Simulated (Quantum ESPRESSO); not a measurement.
# GaN under biaxial strain, [001] free, part 2 of 3

How do the gap, the valleys and the masses of GaN change in a film strained to its substrate, grown along [001]? The cell was relaxed beforehand at this level; its volume lies 4.0 % over that of the starting entry.

Quantum ESPRESSO 7.5; DFT PBE, scalar-relativistic, plane waves, PseudoDojo norm-conserving pseudopotentials, table sr-pbe-0.4.1-standard.

So far, gap (eV): step 4 (band edges, strain +0 %) 1.74; step 6 (strain -0.005) 1.77; step 8 (strain 0.005) 1.71.

The database entry behind the starting cell differs from later determinations by our own check (about 0.3 % short, ideal inner coordinate), so it need not match the best structure at ambient conditions.

## 9. Cell, strain -1 %

The cell differs from the one that the last finished run ended in (a 3.235 → 3.187 Å, b 3.235 → 3.187 Å, c 5.232 → 5.268 Å).

relax.in reads:

```
&control
   calculation = 'relax'
   prefix = 'x'
   outdir = './tmp'
   pseudo_dir = './pseudo'
   tprnfor = .true.
   tstress = .true.
   forc_conv_thr = 1.5d-04
   etot_conv_thr = 1.0d-06
   nstep = 40
/
&system
   ibrav = 0
   nat = 4
   ntyp = 2
   ecutwfc = 84.0
   occupations = 'smearing'
   smearing = 'gaussian'
   degauss = 0.001
/
&electrons
   conv_thr = 1.0d-10
   mixing_beta = 0.7
   electron_maxstep = 100
/
&ions
/
ATOMIC_SPECIES
 Ga     69.7230  Ga.upf
 N      14.0070  N.upf
CELL_PARAMETERS angstrom
     3.186998684    0.000000000    0.000000000
    -1.593499342    2.760021822    0.000000000
     0.000000000    0.000000000    5.268302868
ATOMIC_POSITIONS crystal
 Ga     0.333333333   0.666666667  -0.000867143
 Ga     0.666666667   0.333333333   0.499132857
 N      0.333333333   0.666666667   0.375867143
 N      0.666666667   0.333333333   0.875867143
K_POINTS automatic
 9 9 4 0 0 0
```

On the command line:

```bash
$ OMP_NUM_THREADS=1 mpirun -n 4 pw.x -nk 4 -in relax.in > relax.out
```

The program printed:

```text
[banner, memory and clock lines left out]
Program PWSCF v.7.5

     Message from routine setup:
     using ibrav=0 with symmetry is DISCOURAGED, use correct ibrav instead

     G-vector sticks info

     bravais-lattice index     =            0
     lattice parameter (alat)  =       6.0226  a.u.
     unit-cell volume          =     312.7244 (a.u.)^3
     number of atoms/cell      =            4
     number of atomic types    =            2
[...]
(criteria: energy <  1.0E-06 Ry, force <  1.5E-04 Ry/Bohr)

     End of BFGS Geometry Optimization

     Final energy             =    -347.5218271964 Ry

     File ./tmp/x.bfgs deleted, as requested
Begin final coordinates

ATOMIC_POSITIONS (crystal)
[...]
N                0.3333333330        0.6666666670        0.3746792917
N                0.6666666670        0.3333333330        0.8746792917
End final coordinates

     XML data file, charge density, pseudopotentials, collected wavefunctions
[key lines of the parts left out:]
!    total energy              =    -347.52182720 Ry
the Fermi energy is    10.7502 ev
convergence has been achieved in   6 iterations
```

It took 46 s on 4 MPI ranks of Arm Neoverse V1, shared host; peak memory 0.18 GiB; 3 min of CPU time.

Step by step:

| step | energy less that of the first step (eV) | largest force (eV/Å) |
| --- | --- | --- |
| 1 | 0.0000 | 0.1356 |
| 2 | -0.0012 | 0.0762 |
| 3 | -0.0017 | 0.0088 |
| 4 | -0.0017 | 0.0002 |

With a free strain of +0.47 %, built into this cell, the stress on the free axis is gone.

## 10. Band edges, strain -1 %

bands.in reads:

```
&control
  verbosity = 'high'
   calculation = 'bands'
   prefix = 'x'
   outdir = './tmp'
   pseudo_dir = './pseudo'
/
&system
  nbnd = 28
   ibrav = 0
   nat = 4
   ntyp = 2
   ecutwfc = 84.0
   occupations = 'smearing'
   smearing = 'gaussian'
   degauss = 0.001
/
&electrons
  diago_full_acc = .true.
  diago_thr_init = 1.0d-9
   conv_thr = 1.0d-10
   mixing_beta = 0.7
   electron_maxstep = 100
/
ATOMIC_SPECIES
 Ga     69.7230  Ga.upf
 N      14.0070  N.upf
CELL_PARAMETERS angstrom
     3.186998684    0.000000000    0.000000000
    -1.593499342    2.760021822    0.000000000
     0.000000000    0.000000000    5.268302868
ATOMIC_POSITIONS crystal
 Ga     0.333333333   0.666666667   0.000320708
 Ga     0.666666667   0.333333333   0.500320708
 N      0.333333333   0.666666667   0.374679292
 N      0.666666667   0.333333333   0.874679292
K_POINTS crystal
 106
   0.000000000  0.000000000  0.000000000 1
   0.004057813 -0.002028906  0.000000000 1
   0.000000000  0.003514169  0.000000000 1
   0.000000000  0.000000000  0.006707812 1
   0.002869307  0.001050239  0.000000000 1
   0.002869307 -0.003919546  0.000000000 1
   0.002869307 -0.001434653  0.004743139 1
   0.002869307 -0.001434653 -0.004743139 1
      [... 98 more points cut here ...]
```

On the command line:

```bash
$ OMP_NUM_THREADS=1 mpirun -n 4 pw.x -nk 4 -in bands.in > bands.out
```

The program printed:

```text
[banner, memory and clock lines left out]
Program PWSCF v.7.5

     Atomic positions and unit cell read from directory:
     ./tmp/x.save/

     Message from routine setup:
     using ibrav=0 with symmetry is DISCOURAGED, use correct ibrav instead

     G-vector sticks info

     bravais-lattice index     =            0
     lattice parameter (alat)  =       6.0226  a.u.
     unit-cell volume          =     312.7244 (a.u.)^3
     number of atoms/cell      =            4
     number of atomic types    =            2
     number of electrons       =        36.00
[...]
22.1352  22.1363  25.0912  26.1019

          k = 0.0000 0.0041 0.0000 (  4027 PWs)   bands (ev):

[...]
22.1352  22.1363  25.0912  26.1019

          k = 0.0000 0.0000 0.0041 (  4025 PWs)   bands (ev):

[...]
22.1356  22.1356  25.0934  26.1035

     [... levels at further points cut ...]
          k = 0.0088-0.0088-0.0088 (  4021 PWs)   bands (ev):

[...]
-2.8952  -2.8059  -2.8057  -1.5689   3.4176   9.4601   9.4669  10.3043
    10.4258  10.4382  12.2518  14.7702  19.4111  20.3872  20.4015  20.8519
    22.1263  22.1366  25.0791  26.0960

     XML data file, pseudopotentials, collected wavefunctions
```

Wall time 25 s (4 MPI ranks); peak memory 0.18 GiB; 1.7 min of CPU time.

Principal masses from central differences at 0.008 and 0.03 1/Å; none where several bands meet, where no mass tensor could be fitted or where the gap at the point is too small for a parabola; 0.04 and 0.08 1/Å away from Γ, extrapolated to zero step, since the plane-wave count jumps with k. Band extrema:

| band | point | k1 | k2 | k3 | valleys in the zone | degeneracy | E - E_VBM (eV) | direct gap there (eV) | m1 (m_e) | m2 (m_e) | m3 (m_e) | DOS mass of one valley (m_e) | conductivity mass (m_e) | non-parabolicity (1/eV) |
| --- | --- | --- | --- | --- | --- | --- | --- | --- | --- | --- | --- | --- | --- | --- |
| conduction | Γ | 0 | 0 | 0 | 1 | 1 | 1.791 | 1.791 | 0.149 | 0.17 | 0.17 | 0.163 | 0.162 | - |
| valence | Γ | 0 | 0 | 0 | 1 | 2 | 0 | 1.791 | - | - | - | - | - | - |

The gap is 1.791 eV, +48 meV against the first member of the series.

## 11. Cell, strain +1 %

The cell differs from the one that the last finished run ended in (a 3.187 → 3.251 Å, b 3.187 → 3.251 Å, c 5.268 → 5.220 Å).

Changes to relax.in since step 9:

```diff
@@ -31,5 +31,5 @@
 CELL_PARAMETERS angstrom
-     3.186998684    0.000000000    0.000000000
-    -1.593499342    2.760021822    0.000000000
-     0.000000000    0.000000000    5.268302868
+     3.251382496    0.000000000    0.000000000
+    -1.625691248    2.815779839    0.000000000
+     0.000000000    0.000000000    5.220350905
 ATOMIC_POSITIONS crystal
```

On the command line:

```bash
$ OMP_NUM_THREADS=1 mpirun -n 4 pw.x -nk 4 -in relax.in > relax.out
```

The program printed:

```text
[banner, memory and clock lines left out]
Program PWSCF v.7.5

     Message from routine setup:
     using ibrav=0 with symmetry is DISCOURAGED, use correct ibrav instead

     G-vector sticks info

     bravais-lattice index     =            0
     lattice parameter (alat)  =       6.1442  a.u.
     unit-cell volume          =     322.5248 (a.u.)^3
     number of atoms/cell      =            4
     number of atomic types    =            2
[...]
(criteria: energy <  1.0E-06 Ry, force <  1.5E-04 Ry/Bohr)

     End of BFGS Geometry Optimization

     Final energy             =    -347.5218894560 Ry

     File ./tmp/x.bfgs deleted, as requested
Begin final coordinates

ATOMIC_POSITIONS (crystal)
[...]
N                0.3333333330        0.6666666670        0.3769679737
N                0.6666666670        0.3333333330        0.8769679737
End final coordinates

     XML data file, charge density, pseudopotentials, collected wavefunctions
[key lines of the parts left out:]
!    total energy              =    -347.52188946 Ry
the Fermi energy is    10.1466 ev
convergence has been achieved in   6 iterations
```

It took 44 s on 4 MPI ranks; peak memory 0.18 GiB.

With a free strain of -0.45 %, built into this cell, the stress on the free axis is gone.

## 12. Band edges, strain +1 %

bands.in reads:

```
&control
  verbosity = 'high'
   calculation = 'bands'
   prefix = 'x'
   outdir = './tmp'
   pseudo_dir = './pseudo'
/
&system
  nbnd = 28
   ibrav = 0
   nat = 4
   ntyp = 2
   ecutwfc = 84.0
   occupations = 'smearing'
   smearing = 'gaussian'
   degauss = 0.001
/
&electrons
  diago_full_acc = .true.
  diago_thr_init = 1.0d-9
   conv_thr = 1.0d-10
   mixing_beta = 0.7
   electron_maxstep = 100
/
ATOMIC_SPECIES
 Ga     69.7230  Ga.upf
 N      14.0070  N.upf
CELL_PARAMETERS angstrom
     3.251382496    0.000000000    0.000000000
    -1.625691248    2.815779839    0.000000000
     0.000000000    0.000000000    5.220350905
ATOMIC_POSITIONS crystal
 Ga     0.333333333   0.666666667  -0.001967974
 Ga     0.666666667   0.333333333   0.498032026
 N      0.333333333   0.666666667   0.376967974
 N      0.666666667   0.333333333   0.876967974
K_POINTS crystal
 106
   0.000000000  0.000000000  0.000000000 1
   0.004139789 -0.002069894  0.000000000 1
   0.000000000  0.003585162  0.000000000 1
   0.000000000  0.000000000  0.006646757 1
   0.002927273  0.001071456  0.000000000 1
   0.002927273 -0.003998729  0.000000000 1
   0.002927273 -0.001463636  0.004699967 1
   0.002927273 -0.001463636 -0.004699967 1
      [... 98 more points cut here ...]
```

On the command line:

```bash
$ OMP_NUM_THREADS=1 mpirun -n 4 pw.x -nk 4 -in bands.in > bands.out
```

The program printed:

```text
[banner, memory and clock lines left out]
Program PWSCF v.7.5

     Atomic positions and unit cell read from directory:
     ./tmp/x.save/

     Message from routine setup:
     using ibrav=0 with symmetry is DISCOURAGED, use correct ibrav instead

     G-vector sticks info

     bravais-lattice index     =            0
     lattice parameter (alat)  =       6.1442  a.u.
     unit-cell volume          =     322.5248 (a.u.)^3
     number of atoms/cell      =            4
     number of atomic types    =            2
     number of electrons       =        36.00
[...]
21.2521  21.2532  24.1710  25.2637

          k = 0.0000 0.0041 0.0000 (  4175 PWs)   bands (ev):

[...]
21.2521  21.2532  24.1710  25.2637

          k = 0.0000 0.0000 0.0041 (  4169 PWs)   bands (ev):

[...]
21.2525  21.2525  24.1723  25.2653

     [... levels at further points cut ...]
          k = 0.0090-0.0090-0.0090 (  4167 PWs)   bands (ev):

[...]
-3.3818  -3.2920  -3.2918  -1.9297   3.2419   8.8827   8.8898   9.8865
     9.9034   9.9400  11.6087  13.7825  18.9734  19.4757  19.4898  20.6222
    21.2438  21.2536  24.1661  25.2580

     XML data file, pseudopotentials, collected wavefunctions
```

Run time: 25 s. Hardware: 4 MPI ranks; peak memory 0.18 GiB.

Principal masses from central differences at 0.008 and 0.03 1/Å; none where several bands meet, where no mass tensor could be fitted or where the gap at the point is too small for a parabola; 0.04 and 0.08 1/Å away from Γ, extrapolated to zero step, since the plane-wave count jumps with k; none for the valence maximum, since another band lies close below it and the curvature changes within a few kT or between the two step lengths. Band extrema:

| band | point | k1 | k2 | k3 | valleys in the zone | degeneracy | E - E_VBM (eV) | direct gap there (eV) | m1 (m_e) | m2 (m_e) | m3 (m_e) | DOS mass of one valley (m_e) | conductivity mass (m_e) | non-parabolicity (1/eV) |
| --- | --- | --- | --- | --- | --- | --- | --- | --- | --- | --- | --- | --- | --- | --- |
| conduction | Γ | 0 | 0 | 0 | 1 | 1 | 1.639 | 1.639 | 0.142 | 0.154 | 0.154 | 0.15 | 0.149 | - |
| valence | Γ | 0 | 0 | 0 | 1 | 1 | 0 | 1.639 | - | - | - | - | - | - |

The gap is 1.639 eV, -104 meV against the first member of the series.

## 13. Cell, strain -1.5 %

The cell differs from the one that the last finished run ended in (a 3.251 → 3.171 Å, b 3.251 → 3.171 Å, c 5.220 → 5.281 Å).

Changes to relax.in since step 11:

```diff
@@ -31,5 +31,5 @@
 CELL_PARAMETERS angstrom
-     3.251382496    0.000000000    0.000000000
-    -1.625691248    2.815779839    0.000000000
-     0.000000000    0.000000000    5.220350905
+     3.170902731    0.000000000    0.000000000
+    -1.585451366    2.746082318    0.000000000
+     0.000000000    0.000000000    5.280514028
 ATOMIC_POSITIONS crystal
```

On the command line:

```bash
$ OMP_NUM_THREADS=1 mpirun -n 4 pw.x -nk 4 -in relax.in > relax.out
```

The program printed:

```text
[banner, memory and clock lines left out]
Program PWSCF v.7.5

     Message from routine setup:
     using ibrav=0 with symmetry is DISCOURAGED, use correct ibrav instead

     G-vector sticks info

     bravais-lattice index     =            0
     lattice parameter (alat)  =       5.9921  a.u.
     unit-cell volume          =     310.2911 (a.u.)^3
     number of atoms/cell      =            4
     number of atomic types    =            2
[...]
(criteria: energy <  1.0E-06 Ry, force <  1.5E-04 Ry/Bohr)

     End of BFGS Geometry Optimization

     Final energy             =    -347.5206955034 Ry

     File ./tmp/x.bfgs deleted, as requested
Begin final coordinates

ATOMIC_POSITIONS (crystal)
[...]
N                0.3333333330        0.6666666670        0.3740615014
N                0.6666666670        0.3333333330        0.8740615014
End final coordinates

     XML data file, charge density, pseudopotentials, collected wavefunctions
[key lines of the parts left out:]
!    total energy              =    -347.52069550 Ry
the Fermi energy is    10.9211 ev
convergence has been achieved in   3 iterations
```

It took 52 s on 4 MPI ranks; peak memory 0.18 GiB; 3.4 min of CPU time.

With a free strain of +0.70 %, built into this cell, the stress on the free axis is gone.

## 14. Band edges, strain -1.5 %

bands.in reads:

```
&control
  verbosity = 'high'
   calculation = 'bands'
   prefix = 'x'
   outdir = './tmp'
   pseudo_dir = './pseudo'
/
&system
  nbnd = 28
   ibrav = 0
   nat = 4
   ntyp = 2
   ecutwfc = 84.0
   occupations = 'smearing'
   smearing = 'gaussian'
   degauss = 0.001
/
&electrons
  diago_full_acc = .true.
  diago_thr_init = 1.0d-9
   conv_thr = 1.0d-10
   mixing_beta = 0.7
   electron_maxstep = 100
/
ATOMIC_SPECIES
 Ga     69.7230  Ga.upf
 N      14.0070  N.upf
CELL_PARAMETERS angstrom
     3.170902731    0.000000000    0.000000000
    -1.585451366    2.746082318    0.000000000
     0.000000000    0.000000000    5.280514028
ATOMIC_POSITIONS crystal
 Ga     0.333333333   0.666666667   0.000938499
 Ga     0.666666667   0.333333333   0.500938499
 N      0.333333333   0.666666667   0.374061501
 N      0.666666667   0.333333333   0.874061501
K_POINTS crystal
 106
   0.000000000  0.000000000  0.000000000 1
   0.004037319 -0.002018659  0.000000000 1
   0.000000000  0.003496421  0.000000000 1
   0.000000000  0.000000000  0.006723359 1
   0.002854815  0.001044935  0.000000000 1
   0.002854815 -0.003899750  0.000000000 1
   0.002854815 -0.001427408  0.004754133 1
   0.002854815 -0.001427408 -0.004754133 1
      [... 98 more points cut here ...]
```

On the command line:

```bash
$ OMP_NUM_THREADS=1 mpirun -n 4 pw.x -nk 4 -in bands.in > bands.out
```

The program printed:

```text
[banner, memory and clock lines left out]
Program PWSCF v.7.5

     Atomic positions and unit cell read from directory:
     ./tmp/x.save/

     Message from routine setup:
     using ibrav=0 with symmetry is DISCOURAGED, use correct ibrav instead

     G-vector sticks info

     bravais-lattice index     =            0
     lattice parameter (alat)  =       5.9921  a.u.
     unit-cell volume          =     310.2911 (a.u.)^3
     number of atoms/cell      =            4
     number of atomic types    =            2
     number of electrons       =        36.00
[...]
22.3657  22.3668  25.3250  26.3184

          k = 0.0000 0.0040 0.0000 (  4011 PWs)   bands (ev):

[...]
22.3657  22.3668  25.3250  26.3184

          k = 0.0000 0.0000 0.0040 (  4019 PWs)   bands (ev):

[...]
22.3661  22.3661  25.3275  26.3200

     [... levels at further points cut ...]
          k = 0.0087-0.0087-0.0087 (  4008 PWs)   bands (ev):

[...]
-2.7713  -2.6822  -2.6820  -1.4759   3.4614   9.6108   9.6176  10.3954
    10.5665  10.5789  12.4105  15.0262  19.5230  20.6247  20.6391  20.9191
    22.3567  22.3671  25.3110  26.3125

     XML data file, pseudopotentials, collected wavefunctions
```

Wall time 25 s (4 MPI ranks); peak memory 0.18 GiB.

Principal masses from central differences at 0.008 and 0.03 1/Å; none where several bands meet, where no mass tensor could be fitted or where the gap at the point is too small for a parabola; 0.04 and 0.08 1/Å away from Γ, extrapolated to zero step, since the plane-wave count jumps with k. Band extrema:

| band | point | k1 | k2 | k3 | valleys in the zone | degeneracy | E - E_VBM (eV) | direct gap there (eV) | m1 (m_e) | m2 (m_e) | m3 (m_e) | DOS mass of one valley (m_e) | conductivity mass (m_e) | non-parabolicity (1/eV) |
| --- | --- | --- | --- | --- | --- | --- | --- | --- | --- | --- | --- | --- | --- | --- |
| conduction | Γ | 0 | 0 | 0 | 1 | 1 | 1.81 | 1.81 | 0.15 | 0.174 | 0.174 | 0.166 | 0.165 | - |
| valence | Γ | 0 | 0 | 0 | 1 | 2 | 0 | 1.81 | - | - | - | - | - | - |

The gap is 1.810 eV, +66 meV against the first member of the series.

## 15. Cell, strain +1.5 %

The cell differs from the one that the last finished run ended in (a 3.171 → 3.267 Å, b 3.171 → 3.267 Å, c 5.281 → 5.209 Å).

Changes to relax.in since step 13:

```diff
@@ -31,5 +31,5 @@
 CELL_PARAMETERS angstrom
-     3.170902731    0.000000000    0.000000000
-    -1.585451366    2.746082318    0.000000000
-     0.000000000    0.000000000    5.280514028
+     3.267478449    0.000000000    0.000000000
+    -1.633739225    2.829719343    0.000000000
+     0.000000000    0.000000000    5.208514094
 ATOMIC_POSITIONS crystal
```

On the command line:

```bash
$ OMP_NUM_THREADS=1 mpirun -n 4 pw.x -nk 4 -in relax.in > relax.out
```

The program printed:

```text
[banner, memory and clock lines left out]
Program PWSCF v.7.5

     Message from routine setup:
     using ibrav=0 with symmetry is DISCOURAGED, use correct ibrav instead

     G-vector sticks info

     bravais-lattice index     =            0
     lattice parameter (alat)  =       6.1746  a.u.
     unit-cell volume          =     324.9874 (a.u.)^3
     number of atoms/cell      =            4
     number of atomic types    =            2
[...]
(criteria: energy <  1.0E-06 Ry, force <  1.5E-04 Ry/Bohr)

     End of BFGS Geometry Optimization

     Final energy             =    -347.5208628208 Ry

     File ./tmp/x.bfgs deleted, as requested
Begin final coordinates

ATOMIC_POSITIONS (crystal)
[...]
N                0.3333333330        0.6666666670        0.3774944132
N                0.6666666670        0.3333333330        0.8774944132
End final coordinates

     XML data file, charge density, pseudopotentials, collected wavefunctions
[key lines of the parts left out:]
!    total energy              =    -347.52086282 Ry
the Fermi energy is     9.9901 ev
convergence has been achieved in   6 iterations
```

Elapsed: 51 s, on 4 MPI ranks; peak memory 0.18 GiB.

With a free strain of -0.67 %, built into this cell, the stress on the free axis is gone.

[end of part 2 of 3]

[Launcher and loader lines and one remark on files are left out of these logs.]

[Logs are printed without paths, hosts, clocks, repeated set-up lines and the standing remarks that a program may print on its own settings, such as how far it seeks lower states.]

[Hosts, paths, dates, database ids (printed as entryN), source tags and the programs' standing remarks are cut or masked in the printed files.]
